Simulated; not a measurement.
# ZnCo3C: parallel and opposed starts

Does ZnCo3C prefer parallel or opposed moments?

Program: an electronic-structure code. Level of theory: LDA; plane-wave spin-polarised DFT, collinear, default PAW files, self-consistent single point. Results are calculated unless marked as measured.

### 1. The structure

It takes space group Pm-3m (No. 221, cubic). The conventional cell has a = 3.727 Å, b = 3.727 Å, c = 3.727 Å, α = 90.00°, β = 90.00°, γ = 90.00°. Nearest to Zn lie 12 Co at 2.64 Å. Nearest to Co lie 2 C at 1.86 Å and 8 Co at 2.64 Å and 4 Zn at 2.64 Å. C has 6 Co at 1.86 Å nearest. Farther neighbours are not listed.

### 2. Start 1: ferro +++

The first start has every moment pointing the same way.

File input.yaml:

```yaml
crystal:
  lattice:
    - [3.72695436, 0.0, 0.0]
    - [0.0, 3.72695436, 0.0]
    - [0.0, 0.0, 3.72695436]
  atoms:
    - { symbol: Zn, position: [0.0, 0.0, 0.0] }
    - { symbol: Co, position: [0.0, 0.5, 0.5], spin: 2.0 }
    - { symbol: Co, position: [0.5, 0.5, 0.0], spin: 2.0 }
    - { symbol: Co, position: [0.5, 0.0, 0.5], spin: 2.0 }
    - { symbol: C, position: [0.5, 0.5, 0.5] }
magnetization:
  spin_polarized: true
kpoints:
  mp_grid: { grid: [10, 10, 10] }
hamiltonian:
  xc: lda
scf:
  occupations: { method: fermi_dirac, width: 0.1 }
  lower_state_search: "off"
checkpoint:
  write: ground.run
  compress: false
  write_wavefunctions: false
  write_every: 100000
```

Run with:

```
dft run input.yaml --threads 4 --pin off --max-ram 8192MiB --backend cpu --events-out ev --progress --plain --runs-dir out
```

Numbers of over 12 decimals in the logs are rounded to 6 here.

The program printed:

```text
Engine: dft, x86_64-unknown-linux-gnu
Pseudopotentials: kind: paw
Pseudopotential: Zn, paw, valence charge 12, recommended cutoff 420 eV (normal), Zn.paw
Pseudopotential: Co, paw, valence charge 17, recommended cutoff 420 eV (normal), Co.paw
Pseudopotential: C, paw, valence charge 4, recommended cutoff 420 eV (normal), C.paw
Functional definition: SPW92
  exchange = slater_x
  correlation = pw_c
Crystal: 5 atoms, lattice volume = 51.768 Å³
Basis set: ecut = 420 eV, 1021 PW (Γ)
Bands: 44, of which v1, the nominal top of the filled ones, is band 34 counted from 1 (33 counted from 0)
Symmetry: 48 space group operations
Space group: Pm-3m (ITA 221), of the structure as read, at distance tolerance 3.7e-5 Å
Magnetic group: BNS 221.92 (UNI 1594), of the structure as read, at distance tolerance 3.7e-5 Å
k-points: 56 of 1000
Non-local potential: Zn, projectors of the file, l = 0: 2, l = 1: 2, l = 2: 3, l = 3: 1
Non-local potential: Co, projectors of the file, l = 0: 3, l = 1: 2, l = 2: 3, l = 3: 1
Non-local potential: C, projectors of the file, l = 0: 2, l = 1: 2, l = 2: 1
PAW form: soft (Blöchl's): semilocal exchange-correlation on the pseudo side does not see the compensation charge
PAW frozen core: Zn, regenerated for the run's functional, and the local potential with it (the file was generated under x = pbe(κ = 0.804, μ = 0.219515), c = pbe(β = 0.066725))
PAW frozen core: Co, regenerated for the run's functional, and the local potential with it (the file was generated under x = pbe(κ = 0.804, μ = 0.219515), c = pbe(β = 0.066725))
PAW frozen core: C, regenerated for the run's functional, and the local potential with it (the file was generated under x = pbe(κ = 0.804, μ = 0.219515), c = pbe(β = 0.066725))
PAW one-centre angular grid: Zn, 590 points (default); XC on 64 Gauss nodes
PAW one-centre angular grid: Co, 590 points (default); XC on 64 Gauss nodes
PAW one-centre angular grid: C, 110 points (default); XC on 64 Gauss nodes
Initial density: superposition of atomic densities (chi_scale 0.1, normalization cell, long waves kept (reshape's long-wave potential 0.01 eV rms))
Starting moments: Σ|m| = 6 μB on 3 of 5 sites
Initial wavefunctions: pseudopotential atomic-orbital guess
Functional: x = slater, c = lda
SCF iter   1: F=—  HF=-18679.060912 eV  |F-HF|=—  |Δ(HF+E_count)|=         —  Δρ=9.26e-2 (↑5.64e-2 ↓9.26e-2)  dr2=7.88e0  dr2_m=1.68e0  M=3.622 μB ∫|m|=3.860 μB  β_m=0.30  ethr=3.10e-3  ⟨swp⟩=6.3  Hψ=16572  notcnv=0  defer=1
preconditioner: auto → Kerker (q_TF=auto, 2.848 Å⁻¹)  [metal: Δε(μ)=0.003 eV  Ē_g=9.472 eV  σ=0.100 eV  W_gap=0.01  n_scr=18 (ndim 8)  ℏωp=33.8 eV  f_vac=0.000  D(μ)=6.16/eV (n_scr^D=80)]
spin=Collinear: Kerker preconditioning applied to the charge; magnetization (m = ρ↑ − ρ↓) channel mixes plain (no charge-response kernel on spin).
SCF iter   2: F=—  HF=-18678.239432 eV  |F-HF|=—  |Δ(HF+E_count)|=   8.21e-1  Δρ=5.64e-2 (↑5.64e-2 ↓5.33e-2)  dr2=2.62e0  dr2_m=1.15e0  M=3.407 μB ∫|m|=3.714 μB  β_m=0.30  ethr=3.10e-3  ⟨swp⟩=2.1  Hψ=8784  notcnv=0  defer=256
SCF iter   3: F=—  HF=-18677.834307 eV  |F-HF|=—  |Δ(HF+E_count)|=   4.05e-1  Δρ=5.10e-2 (↑4.65e-2 ↓5.10e-2)  dr2=8.69e-1  dr2_m=1.05e0  M=3.063 μB ∫|m|=3.428 μB  β_m=0.30  ethr=3.10e-3  ⟨swp⟩=2.0  Hψ=6555  notcnv=0  defer=255
SCF iter   4: F=—  HF=-18677.682377 eV  |F-HF|=—  |Δ(HF+E_count)|=   1.52e-1  Δρ=4.55e-2 (↑4.55e-2 ↓4.41e-2)  dr2=1.64e-1  dr2_m=9.20e-1  M=2.767 μB ∫|m|=3.183 μB  β_m=0.30  ethr=1.30e-3  ⟨swp⟩=2.3  Hψ=6755  notcnv=0  defer=255
SCF iter   5: F=—  HF=-18677.705860 eV  |F-HF|=—  |Δ(HF+E_count)|=   2.35e-2  Δρ=4.22e-2 (↑4.22e-2 ↓3.61e-2)  dr2=2.21e-2  dr2_m=7.23e-1  M=2.561 μB ∫|m|=2.996 μB  β_m=0.30  ethr=2.44e-4  ⟨swp⟩=2.0  Hψ=9080  notcnv=0  defer=271
SCF iter   6: F=—  HF=-18677.760011 eV  |F-HF|=—  |Δ(HF+E_count)|=   5.42e-2  Δρ=3.78e-2 (↑3.78e-2 ↓3.62e-2)  dr2=6.87e-3  dr2_m=6.47e-1  M=2.326 μB ∫|m|=2.773 μB  β_m=0.30  ethr=3.30e-5  ⟨swp⟩=2.1  Hψ=7278  notcnv=0  defer=270
SCF iter   7: F=—  HF=-18677.803245 eV  |F-HF|=—  |Δ(HF+E_count)|=   4.32e-2  Δρ=3.56e-2 (↑3.56e-2 ↓3.48e-2)  dr2=6.02e-3  dr2_m=5.85e-1  M=2.106 μB ∫|m|=2.558 μB  β_m=0.30  ethr=1.03e-5  ⟨swp⟩=1.9  Hψ=5353  notcnv=0  defer=270
SCF iter   8: F=—  HF=-18677.839265 eV  |F-HF|=—  |Δ(HF+E_count)|=   3.60e-2  Δρ=3.31e-2 (↑3.31e-2 ↓3.24e-2)  dr2=4.78e-3  dr2_m=5.06e-1  M=1.920 μB ∫|m|=2.369 μB  β_m=0.30  ethr=8.98e-6  ⟨swp⟩=1.9  Hψ=5369  notcnv=0  defer=270
SCF iter   9: F=—  HF=-18677.869880 eV  |F-HF|=—  |Δ(HF+E_count)|=   3.06e-2  Δρ=2.88e-2 (↑2.88e-2 ↓2.67e-2)  dr2=5.02e-3  dr2_m=3.62e-1  M=1.828 μB ∫|m|=2.251 μB  β_m=0.30  ethr=7.13e-6  ⟨swp⟩=2.2  Hψ=8452  notcnv=0  defer=270
SCF iter  10: F=—  HF=-18677.891753 eV  |F-HF|=—  |Δ(HF+E_count)|=   2.19e-2  Δρ=2.66e-2 (↑2.66e-2 ↓2.64e-2)  dr2=2.48e-4  dr2_m=3.32e-1  M=1.664 μB ∫|m|=2.083 μB  β_m=0.30  ethr=7.13e-6  ⟨swp⟩=1.6  Hψ=5521  notcnv=0  defer=270
[...]
spin-set hold released at iteration 13 (site moments contracting): the magnetisation degrees of freedom join the quasi-Newton model from the next iteration; the mixer history was flushed
[...]
SCF iter  16: F=—  HF=-18677.987865 eV  |F-HF|=—  |Δ(HF+E_count)|=   1.06e-2  Δρ=2.10e-3 (↑1.70e-3 ↓2.10e-3)  dr2=2.16e-4  dr2_m=1.59e-3  M=0.817 μB ∫|m|=1.001 μB  β_m=0.64  ethr=4.42e-8  ⟨swp⟩=3.6  Hψ=12398  notcnv=0  defer=258
SCF iter  17: F=—  HF=-18677.988459 eV  |F-HF|=—  |Δ(HF+E_count)|=   5.94e-4  Δρ=1.47e-3 (↑1.47e-3 ↓1.10e-3)  dr2=4.87e-5  dr2_m=7.79e-4  M=0.770 μB ∫|m|=0.937 μB  β_m=0.82  ethr=4.42e-8  ⟨swp⟩=2.4  Hψ=9147  notcnv=0  defer=258
SCF iter  18: F=—  HF=-18677.989190 eV  |F-HF|=—  |Δ(HF+E_count)|=   7.30e-4  Δρ=8.31e-4 (↑3.51e-4 ↓8.31e-4)  dr2=3.03e-4  dr2_m=7.37e-5  M=0.666 μB ∫|m|=0.800 μB  β_m=0.88  ethr=4.42e-8  ⟨swp⟩=2.9  Hψ=9917  notcnv=0  defer=258
SCF iter  19: F=—  HF=-18677.989222 eV  |F-HF|=—  |Δ(HF+E_count)|=   3.26e-5  Δρ=3.75e-4 (↑3.75e-4 ↓1.29e-4)  dr2=2.83e-5  dr2_m=2.28e-5  M=0.641 μB ∫|m|=0.768 μB  β_m=0.81  ethr=4.42e-8  ⟨swp⟩=2.3  Hψ=9101  notcnv=0  defer=258
SCF iter  20: F=—  HF=-18677.989241 eV  |F-HF|=—  |Δ(HF+E_count)|=   1.83e-5  Δρ=1.14e-4 (↑1.14e-4 ↓1.02e-4)  dr2=3.54e-6  dr2_m=3.99e-6  M=0.614 μB ∫|m|=0.736 μB  β_m=0.75  ethr=4.22e-8  ⟨swp⟩=2.0  Hψ=7530  notcnv=0  defer=258
SCF iter  21: F=—  HF=-18677.989241 eV  |F-HF|=—  |Δ(HF+E_count)|=   9.04e-7  Δρ=6.06e-5 (↑6.06e-5 ↓5.81e-5)  dr2=7.87e-7  dr2_m=1.32e-6  M=0.608 μB ∫|m|=0.728 μB  β_m=0.75  ethr=5.29e-9  ⟨swp⟩=2.5  Hψ=8618  notcnv=0  defer=258
SCF iter  22: F=—  HF=-18677.989242 eV  |F-HF|=—  |Δ(HF+E_count)|=   8.77e-7  Δρ=2.28e-5 (↑2.28e-5 ↓7.57e-6)  dr2=1.89e-7  dr2_m=7.45e-8  M=0.602 μB ∫|m|=0.721 μB  β_m=0.81  ethr=1.17e-9  ⟨swp⟩=2.0  Hψ=7651  notcnv=0  defer=258
iter 23 did not close the SCF: its close was put off for a magnetic moment that had not settled (scf_convergence_deferred on its scf_iter line)
SCF iter  23: F=-18677.989242 eV  HF=-18677.989242 eV  |F-HF|=5.13e-9  |Δ(HF+E_count)|=   4.05e-8  Δρ=5.64e-6 (↑1.83e-6 ↓5.64e-6)  dr2=1.06e-8  dr2_m=3.62e-9  M=0.600 μB ∫|m|=0.719 μB  β_m=0.91  ethr=1.49e-10  ⟨swp⟩=2.7  Hψ=10795  notcnv=0
SCF iter  24: F=-18677.989242 eV  HF=-18677.989242 eV  |F-HF|=4.87e-9  |Δ(HF+E_count)|=   5.06e-9  Δρ=3.18e-6 (↑1.27e-6 ↓3.18e-6)  dr2=5.32e-9  dr2_m=6.36e-10  M=0.600 μB ∫|m|=0.718 μB  ethr=1.59e-11  ⟨swp⟩=1.1  Hψ=12477  notcnv=0
SCF 1 converged in 24 iterations: F = -18677.989242 eV  dr2 = 5.32e-9
  greatest PAW one-centre occupation: 1.001 electrons in one spin orbital (limit 2), on the Co atom at site 1 (counted from 0), in its partial waves of l = 1
SCF converged after 24 iterations
Magnetization: 0.5996 μB (33.7998 up, 33.2002 down)
Absolute magnetization: 0.7185 μB (∫|ρ↑−ρ↓|, with the PAW one-centre terms)
Spin contamination: 0.0034 ħ² per cell (⟨S²⟩ above its minimum at these occupations)
Per-site moments (μB) at R_I (Å): [(-0.010912, 1.087084), (0.204730, 0.76868433675), (0.204730, 0.76868433675), (0.204730, 0.76868433675), (-0.018614, 0.76868433675)]
Free energy (F): -18677.989242 eV
Harris-Foulkes:  -18677.989242 eV  (|F-HF|=4.87e-9)
Internal energy: -18677.822314 eV  (E = F + TS)
E sigma→0 (E₀):  -18677.905778 eV
Entropy (-TS):   -0.166928 eV (-33.386 meV/atom)
Fermi energy:    15.806764 eV
--- Per-component energies (eV) ---
  E_band       = -717.243331
  E_kinetic    = 1586.269108
  E_local      = -10769.069782  (includes V_loc(G=0)·N_el)
  E_nonlocal   = 2026.965899
  E_hartree    = 4520.277475
  E_xc         = -657.555699
  E_vxc        = -728.594548  (∫ρ·V_xc dr)
  E_paw        = -6205.370594  (= ΣΔE_a)
  E_vpaw       = -1873.360863  (= ΣTr[D̂ρ^β])
  E_aug_tail   = -0.000282  (compensation charges beyond the density's cutoff)
  E_ewald      = -9182.213165
  E_core_change = 2.874726  (= ΣΔE_core)
  E_smearing   = -0.166928  (= −TS)
  E_closure    = -0.000000  (closes the sum)
  Σ components = -18677.989242   (vs F -18677.989242, Δ=0.00e0)
```

Elapsed: 6.9 s, on 4 threads of Intel Xeon Platinum 8488C (Sapphire Rapids), shared host; peak memory 0.53 GiB; 22 s of CPU time.

In the SCF lines HF is the Harris–Foulkes energy and dr2 the Hartree energy of the density residual, in eV; the loop may stop once dr2 is under the threshold and the program's other checks hold. Hψ counts applications of the Hamiltonian.

Site moment by atom:

```csv
atom,site moment (μB)
Zn1,-0.011
Co2,0.205
Co3,0.205
Co4,0.205
C5,-0.019
```

The run ends ferromagnetic, with moments up to 0.205 μB.

### 3. Run 2 (ferri ++−)

Now an order with opposed moments, at the same cutoff and smearing.

input.yaml: that of step 2 with these lines changed.

```diff
@@ -9,3 +9,3 @@
     - { symbol: Co, position: [0.5, 0.5, 0.0], spin: 2.0 }
-    - { symbol: Co, position: [0.5, 0.0, 0.5], spin: 2.0 }
+    - { symbol: Co, position: [0.5, 0.0, 0.5], spin: -2.0 }
     - { symbol: C, position: [0.5, 0.5, 0.5] }
```

The program printed:

```text
[...]
Crystal: 5 atoms, lattice volume = 51.768 Å³
Basis set: ecut = 420 eV, 1021 PW (Γ)
Bands: 44, of which v1, the nominal top of the filled ones, is band 34 counted from 1 (33 counted from 0)
Symmetry: 16 space group operations
[...]
k-points: 126 of 1000
[...]
Starting moments: Σ|m| = 6 μB on 3 of 5 sites
[...]
SCF iter   1: F=—  HF=-18679.007095 eV  |F-HF|=—  |Δ(HF+E_count)|=         —  Δρ=8.69e-2 (↑8.43e-2 ↓8.69e-2)  dr2=7.59e0  dr2_m=2.27e0  M=1.309 μB ∫|m|=3.641 μB  β_m=0.30  ethr=3.10e-3  ⟨swp⟩=5.7  Hψ=36466  notcnv=0  defer=258
[...]
SCF iter  30: F=-18677.989242 eV  HF=-18677.989242 eV  |F-HF|=3.11e-9  |Δ(HF+E_count)|=   2.81e-8  Δρ=2.18e-6 (↑2.18e-6 ↓1.22e-6)  dr2=3.48e-9  dr2_m=3.11e-10  M=0.599 μB ∫|m|=0.718 μB  ethr=1.49e-10  ⟨swp⟩=1.0  Hψ=22634  notcnv=0
SCF 1 converged in 30 iterations: F = -18677.989242 eV  dr2 = 3.48e-9
[...]
SCF converged after 30 iterations
Magnetization: 0.5994 μB (33.7997 up, 33.2003 down)
Absolute magnetization: 0.7183 μB (∫|ρ↑−ρ↓|, with the PAW one-centre terms)
[...]
Per-site moments (μB) at R_I (Å): [(-0.010909, 1.087084), (0.204657, 0.76868433675), (0.204657, 0.76868433675), (0.204691, 0.76868433675), (-0.018610, 0.76868433675)]
Free energy (F): -18677.989242 eV
[...]
Internal energy: -18677.822308 eV  (E = F + TS)
E sigma→0 (E₀):  -18677.905775 eV
Entropy (-TS):   -0.166934 eV (-33.387 meV/atom)
Fermi energy:    15.806800 eV
[...]
```

It took 13 s on 4 threads; peak memory 0.7 GiB; 50 s of CPU time.

Site moment by atom:

```csv
atom,site moment (μB)
Zn1,-0.011
Co2,0.205
Co3,0.205
Co4,0.205
C5,-0.019
```

The run ends ferromagnetic, with moments up to 0.205 μB; some typed moments turned over.

### 4. Order 3, typed as antiferro q=(1/2,1/2,1/2) +−+−+−

Wavevectors q are in fractions of the reciprocal vectors of the first cell as typed.

This order needs a doubled cell of 10 atoms.

input.yaml, the sections that differ from step 3:

```yaml
crystal:
  lattice:
    - [7.45390872, 0.0, 0.0]
    - [3.72695436, 3.72695436, 0.0]
    - [3.72695436, 0.0, 3.72695436]
  atoms:
    - { symbol: Zn, position: [0.0, 0.0, 0.0] }
    - { symbol: Zn, position: [0.5, 0.0, 0.0] }
    - { symbol: Co, position: [0.5, 0.5, 0.5], spin: 2.0 }
    - { symbol: Co, position: [0.0, 0.5, 0.5], spin: -2.0 }
    - { symbol: Co, position: [0.0, 0.5, 0.0], spin: 2.0 }
    - { symbol: Co, position: [0.5, 0.5, 0.0], spin: -2.0 }
    - { symbol: Co, position: [0.0, 0.0, 0.5], spin: 2.0 }
    - { symbol: Co, position: [0.5, 0.0, 0.5], spin: -2.0 }
    - { symbol: C, position: [0.75, 0.5, 0.5] }
    - { symbol: C, position: [0.25, 0.5, 0.5] }
kpoints:
  mp_grid: { grid: [5, 10, 10] }
# magnetization, hamiltonian, scf, checkpoint: as in step 3
```

The program printed:

```text
[...]
Crystal: 10 atoms, lattice volume = 103.536 Å³
Basis set: ecut = 420 eV, 2085 PW (Γ)
Bands: 88, of which v1, the nominal top of the filled ones, is band 67 counted from 1 (66 counted from 0)
Symmetry: 12 space group operations
[...]
k-points: 58 of 500
[...]
Starting moments: Σ|m| = 12 μB on 6 of 10 sites
[...]
Free energy (F): -37355.976405 eV
[...]
Internal energy: -37355.621646 eV  (E = F + TS)
E sigma→0 (E₀):  -37355.799025 eV
Entropy (-TS):   -0.354758 eV (-35.476 meV/atom)
Fermi energy:    15.790989 eV
[...]
[key lines of the parts left out:]
SCF converged after 24 iterations
Magnetization: 0.0000 μB (67.0000 up, 67.0000 down)
```

Wall time 13 s (4 threads); peak memory 1 GiB.

The site moment vanishes on all atoms.

The run ends non-magnetic by the rule used here (no moment over 0.15 μB; the largest is 0.000), 0.208 meV an atom above the first run in free energy.

[end of part 1 of 2]

[Logs and program files are shortened in this print: banners, set-up blocks, solver, clock and traceback lines can be left out without a mark of their own.]

[Logs are printed without paths, hosts, clocks, repeated set-up lines and the standing remarks that a program may print on its own settings, such as how far it seeks lower states.]

[Hosts, paths, dates, database ids (printed as entryN), source tags and the programs' standing remarks are cut or masked in the printed files.]

[Where a cell is said to come from a database of computed structures, the database is the Materials Project.]
